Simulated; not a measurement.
# V_Si-N_C (−2) in a 54-atom cell of SiC (F-43m), part 2 of 2

Wanted: the geometry of V_Si-N_C at charge −2 in SiC (F-43m), and the states that it brings. We take a cell of 54 host atoms with 1 site emptied and N put on another atom's site.

Plane-wave PAW DFT, r2SCAN; relaxation and single points of a defect supercell at fixed charge in a uniform background.

So far: The starting structure; Relaxation, r2SCAN.

### Step 3. Levels and charges at this geometry

Level of this step: plane-wave PAW DFT, r2SCAN; single point of a charged defect supercell on the structure relaxed with r2SCAN; PAW set soft_1.

This run also reports how far each state near the gap is spread, and the spin density at the nuclei.

qm2_M1.point/input.yaml reads:

```yaml
crystal:
  checkpoint: "../qm2_M1.relax.run"
  host: checkpoint
total_charge: -2
basis:
  ecutwfc: 500
  xc_grid: 2
hamiltonian:
  xc: r2scan
  pseudopotentials: { kind: paw, paw: { folder: soft_1 } }
kpoints:
  mp_grid: { grid: [2, 2, 2], shift: [0.5, 0.5, 0.5] }
magnetization:
  spin_polarized: true
  initial_magnetization: 1
  spin_locking: { lock_magnetization: hard }
scf:
  occupations: { method: fixed }
  max_iter: 60
output:
  forces: true
  eigenvalues: true
  charged_corrections:
    epsilon: 7.06
    static_epsilon: 10.43
    defect_position: [0.375, 0.541667, 0.708333]
  eigenstates: { localisation: true }
  populations: true
  efg: {}
checkpoint:
  read: "../qm2_M1.relax.run"
  write: "../qm2_M1.point.run"
  compress: false
  write_wavefunctions: false
  write_every: 100000
```

Run with:

```sh
> dft run input.yaml --threads 4 --pin off --max-ram 7536MiB --backend cpu --events-out ev --progress --plain --runs-dir out
```

Numbers of over 12 decimals in the logs are rounded to 6 here.

What it wrote:

```text
[...]
crystal.checkpoint: the structure is that of <dir>, a `relax` run, at its step 8: its result, under r2scan at a charge of -2 e; 53 atoms read, 0 with a starting moment; crystal.structure_sha256 for this input is
[...]
Crystal: 53 atoms, lattice volume = 558.142 Å³
Basis set: ecut = 500 eV, 14163 PW (Γ), exchange–correlation on 144×144×144 points (8 copies of the dense FFT grid, shifted against one another)
Bands: 161, of which v1, the nominal top of the filled ones, is band 108 counted from 1 (107 counted from 0)
Symmetry: 1 space group operations
[...]
k-points: 4 of 8 (time reversal used)
[...]
Stability of the state it starts from, as read at its close in the collinear treatment: not read, because the mixer in use, unlike msr1, does not test its closes by its own steps (another_mixer); its run was given moments
Starting moments: Σ|m| = 1 μB on 53 of 53 sites; this step starts from the density that it was given
[...]
SCF iter   1: F=—  HF=-23535.073468 eV  |F-HF|=—  |Δ(HF+E_count)|=         —  Δρ=6.17e-7 (↑5.29e-7 ↓6.17e-7)  dr2=7.68e-9  dr2_τ=3.58e-11  dr2_m=1.07e-10  M=1.000 μB ∫|m|=1.159 μB  β_m=1.20  ethr=1.13e-11  ⟨swp⟩=3.5  Hψ=3034  notcnv=0
[...]
SCF iter   2: F=-23535.073468 eV  HF=-23535.073468 eV  |F-HF|=4.62e-10  |Δ(HF+E_count)|=   1.01e-9  Δρ=4.43e-7 (↑4.10e-7 ↓4.43e-7)  dr2=4.49e-9  dr2_τ=1.74e-11  dr2_m=2.22e-11  M=1.000 μB ∫|m|=1.159 μB  ethr=3.57e-12  ⟨swp⟩=2.8  Hψ=2174  notcnv=0
SCF 1 converged in 2 iterations: F = -23535.073468 eV  dr2 = 4.49e-9
[...]
this state was not tested for a lower state beside it, because the mixer in use, unlike msr1, does not test its closes by its own steps (another_mixer; see scf.mixing.algorithm and scf.lower_state_search)
SCF converged after 2 iterations
Magnetization: 1.0000 μB (108.0000 up, 107.0000 down)
Absolute magnetization: 1.1613 μB (∫|ρ↑−ρ↓|, with the PAW one-centre terms)
[...]
Per-site moments (μB) at R_I (Å): [(-0.00016226, 0.775751), (0.000548341, 0.779399), (-0.000122396, 0.775941), [... 50 left out ...]
Free energy (F): -23535.073468 eV
[...]
Internal energy: -23535.073468 eV  (E = F + TS)
E sigma→0 (E₀):  -23535.073468 eV
Fermi energy:    10.540918 (↑ 10.070299, ↓ 10.540918) eV
[...]
--- Forces (eV/Å), atoms counted from 1 ---
  atom   1  Si    -0.00000919    -0.00031661    -0.00037310
  atom   2  C     -0.00024943    -0.00012303     0.00034706
  [... 15 atoms left out ...]
  atom  18  C     -0.00072517     0.00038639    -0.00029151
  [... 6 atoms left out ...]
  atom  25  Si     0.00136172     0.00038094    -0.00002326
  [... 3 atoms left out ...]
  atom  29  Si     0.00008377    -0.00071586     0.00092143
  atom  30  N     -0.00084447     0.00034386     0.00043856
  atom  31  Si     0.00043591     0.00089284    -0.00055289
  [... 2 atoms left out ...]
  atom  34  C      0.00008995    -0.00028599     0.00050819
  atom  35  C     -0.00014350     0.00049093     0.00030211
  [... 10 atoms left out ...]
  atom  46  Si     0.00084657    -0.00118177    -0.00023969
  [... 3 atoms left out ...]
  atom  50  Si     0.00058853     0.00010119    -0.00022624
  [... 1 atom left out ...]
  atom  52  Si    -0.00018052    -0.00109226     0.00028019
  [... 1 atom left out ...]
  max |Σ_I F_I| component: 2.68e-3 eV/Å
--- PAW observables at the nuclei: V_zz in 10²¹ V/m², potentials from the cell's mean, atoms counted from 1 ---
  [... 34 lines on atoms farther from the defect left out ...]
  atom  18  C  V_zz =    +0.445444   η = 0.2371   by run symmetry: allowed
            electrostatic potential = -419.133143 V   contact ρ = 866.331556 e/Å³   contact ρ_s (e/Å³): all electrons +0.451042, valence +0.653424
  [... 12 lines on atoms farther from the defect left out ...]
  atom  25  Si V_zz =    +1.532427   η = 0.7944   by run symmetry: allowed
[...]
atom  29  Si V_zz =    +1.595576   η = 0.8158   by run symmetry: allowed
[...]
atom  30  N  V_zz =    -6.376548   η = 0.0017   by run symmetry: allowed
[...]
atom  31  Si V_zz =    -3.058514   η = 0.2825   by run symmetry: allowed
[...]
atom  34  C  V_zz =    +0.445986   η = 0.2355   by run symmetry: allowed
[...]
atom  35  C  V_zz =    -0.324363   η = 0.1709   by run symmetry: allowed
[...]
atom  46  Si V_zz =    +1.535186   η = 0.7928   by run symmetry: allowed
[...]
atom  50  Si V_zz =    -2.683412   η = 0.2364   by run symmetry: allowed
[...]
atom  52  Si V_zz =    -3.057271   η = 0.2827   by run symmetry: allowed
[...]
--- Charged-cell corrections in eV (Makov–Payne, q = -2.000 e, ε = 7.060 of the electrons, 10.430 with the ions) ---
[...]
E_corr1          = +1.430985  (monopole, q²α_M/2εL)
  F Makov-Payne    = n/a  (the rows are of the electrons' constant alone; dft place-levels tells what screens the charge)
[...]
--- Band table (eV; the first three rows and the last of 8) ---
[...]
[... further k-points left out ...]
--- Löwdin populations: 53 sites ---
  site symbol       q [e]    m [muB]
     0     Si      2.9729    -0.0005
     1      C      4.9873     0.0008
  [... 15 atoms left out ...]
    17      C      4.9624     0.3377
  [... 6 atoms left out ...]
    24     Si      2.8750     0.0002
  [... 3 atoms left out ...]
    28     Si      2.8744    -0.0007
    29      N      5.9123     0.0008
    30     Si      2.9677    -0.0078
  [... 2 atoms left out ...]
    33      C      4.9624     0.3377
    34      C      5.0028     0.2262
  [... 10 atoms left out ...]
    45     Si      2.8750     0.0002
  [... 3 atoms left out ...]
    49     Si      2.9706    -0.0147
  [... 1 atom left out ...]
    51     Si      2.9677    -0.0078
  [... 1 atom left out ...]
  spilling = 0.011020 (of n_electrons = 215.000000)
```

Elapsed: 39 s, on 4 threads of Arm Neoverse V2, shared host; peak memory 2.7 GiB.

States next to the filling edge at the first k-point, on the run's own zero (eigenstates.tsv). The participation number counts the atoms that a state is spread over, of 53; bands count from 0.

```
spin  band  energy (eV)  occupation  participation  largest share on  share
down   101        8.284        1.00           34.5               C35   0.06
down   102        8.288        1.00           32.9               C35   0.07
down   103        8.693        1.00           35.4               C14   0.05
down   104        8.706        1.00           33.6               C14   0.05
down   105        9.456        1.00           10.8               N30   0.18
down   106       10.489        1.00            5.9               C35   0.36
down   107       10.917        0.00            5.0               C18   0.31
down   108       11.843        0.00           46.5               Si9   0.03
down   109       11.902        0.00           47.7              Si36   0.03
down   110       11.917        0.00           46.3              Si19   0.03
down   111       12.637        0.00           45.7              Si48   0.04
  up   102        8.244        1.00           34.5               C35   0.06
  up   103        8.608        1.00           32.8               C14   0.05
  up   104        8.668        1.00           33.6                C6   0.05
  up   105        9.166        1.00           12.4               N30   0.21
  up   106        9.893        1.00            5.0               C35   0.41
  up   107       10.070        1.00            5.0               C18   0.31
  up   108       11.836        0.00           46.5               Si9   0.03
  up   109       11.892        0.00           47.4              Si36   0.03
  up   110       11.895        0.00           46.7              Si19   0.03
  up   111       12.633        0.00           45.8              Si48   0.04
  up   112       12.645        0.00           43.7              Si40   0.04
```

Under r2SCAN at the first k-point of a 2×2×2 shifted mesh, the highest filled state is spin down, spread over 6 of 53 atoms, and the lowest empty one, 0.43 eV above it, is spin down, spread over 5 of 53 atoms.

Löwdin populations of the atoms near the centre, and their excess over far atoms of the same element, which can also hold differences between inequivalent host sites (the log counts sites from 0):

```
atom  distance from the centre (Å)  electrons  excess
 N30                          1.16      5.912       -
Si46                          2.33      2.875  -0.104
Si25                          2.33      2.875  -0.104
Si29                          2.33      2.874  -0.104
 C35                          2.49      5.003   0.014
 C34                          2.50      4.962  -0.027
 C18                          2.50      4.962  -0.027
Si52                          3.18      2.968  -0.011
```

The largest moments in the atoms' spheres: C18 0.18, C34 0.18, C35 0.12, C49 0.04, C32 0.03, C53 0.03 μB.

Contact couplings A = (2/3) μ0 ge μB gN μN ρs / (2S h), for each element's most abundant magnetic isotope:

```
atom  isotope  distance from the centre (Å)  contact spin density (e/Å³)  A (MHz)
 C18      13C                          2.50                        0.451     75.1
 C34      13C                          2.50                        0.451     75.1
 C35      13C                          2.49                        0.293     48.8
Si13     29Si                          3.19                       -0.135     17.8
Si50     29Si                          3.18                       -0.135     17.7
Si21     29Si                          3.86                       -0.124     16.3
 Si5     29Si                          3.86                       -0.124     16.3
Si17     29Si                          3.19                       -0.114     14.9
Si33     29Si                          3.19                       -0.113     14.9
Si23     29Si                          3.85                      -0.0904     11.9
```

From the caveats of place-levels on the r2SCAN run of this state at a 2×2×2 shifted mesh, each cut to its opening words:

- charge −2 (1 μB): it parts from the run that its charge is read beside by 2 carriers, of which the mean alone is read, by its potential at epsilon 7.06, taken for that of held [...]
- charge −2 (1 μB): a band-filling correction moves a carrier to the host's band edge, which changes its energy by -0.373 eV
- charge −2 (1 μB): the far atoms show a dipole or second moment of the defect's charge, for which the correction takes or leaves out 0.661 eV: further moments aren't read, and [...]
- charge −2 (1 μB): its displacements don't fall off away from the defect: farther atoms stand 0.015 Å off the host's places
- charge −2 (1 μB): flagged: stability check not made

### Step 4. Summary of results

```
charge                                                                 : −2
total moment                                                           : 1.00 μB, locked in the input
energy gained in the first finished relaxation of this state as set up : 3.09 eV, from the randomly displaced start
largest displacement from the ideal sites                              : 0.22 Å
atoms nearest to the centre                                            : N 1.16, Si 2.33, Si 2.33, Si 2.33, C 2.49, C 2.50, C 2.50 Å
highest filled state at the first k-point                              : spin down, spread over 6 of 53 atoms
lowest empty state at the first k-point                                : 0.43 eV above it, spin down, spread over 5 of 53 atoms
largest moment in an atom's sphere                                     : 0.18 μB on C18; 1 other comes within a tenth of that
```

In words: At charge −2 the cell relaxes by 3.09 eV from its start (a figure that depends in part on that start) in its first finished relaxation; after the last one (r2SCAN) atoms stand up to 0.22 Å from the ideal sites; at the first k-point the highest filled state is spread over 6 of 53 atoms and the lowest empty one lies 0.43 eV above it. place-levels (r2SCAN) holds charge −2 at 1 μB, and puts (−1/−2) at 1.83 eV (with band filling) (no change of the lowest state) and (−2/−3) at 1.71 eV (with band filling) (no change of the lowest state) above the valence top, with a gap of 1.71 eV. The energy fell by 3.092 eV from the randomly displaced start; against the sites as typed, N30 ends farthest off, by 0.22 Å, once the mean shift is taken out. Against a neutral run at the same places, place-levels reads the difference in charge as narrow (1.24 Å where it is widest against the cell, wide from 1.31 Å); the carrier so read can be that of either run. Under r2SCAN at a 2×2×2 shifted mesh, the place-levels run that reads this state adds a band-filling term of -0.37 eV, which it does where it finds carriers beyond a band edge of the host. Limits: r2SCAN makes the gap too small and tends to spread out bound carriers.

[Logs are printed without paths, hosts, clocks, repeated set-up lines and the standing remarks that a program may print on its own settings, such as how far it seeks lower states.]

[Hosts, paths, dates, database ids (printed as entryN), source tags and the programs' standing remarks are cut or masked in the printed files.]

[A defect's name tells the site on which it was built; relaxed atoms can leave that site.]

[For some hosts the program warned that the k-mesh of the response run may be too coarse for force constants and the static dielectric constant; such warnings are not shown here.]
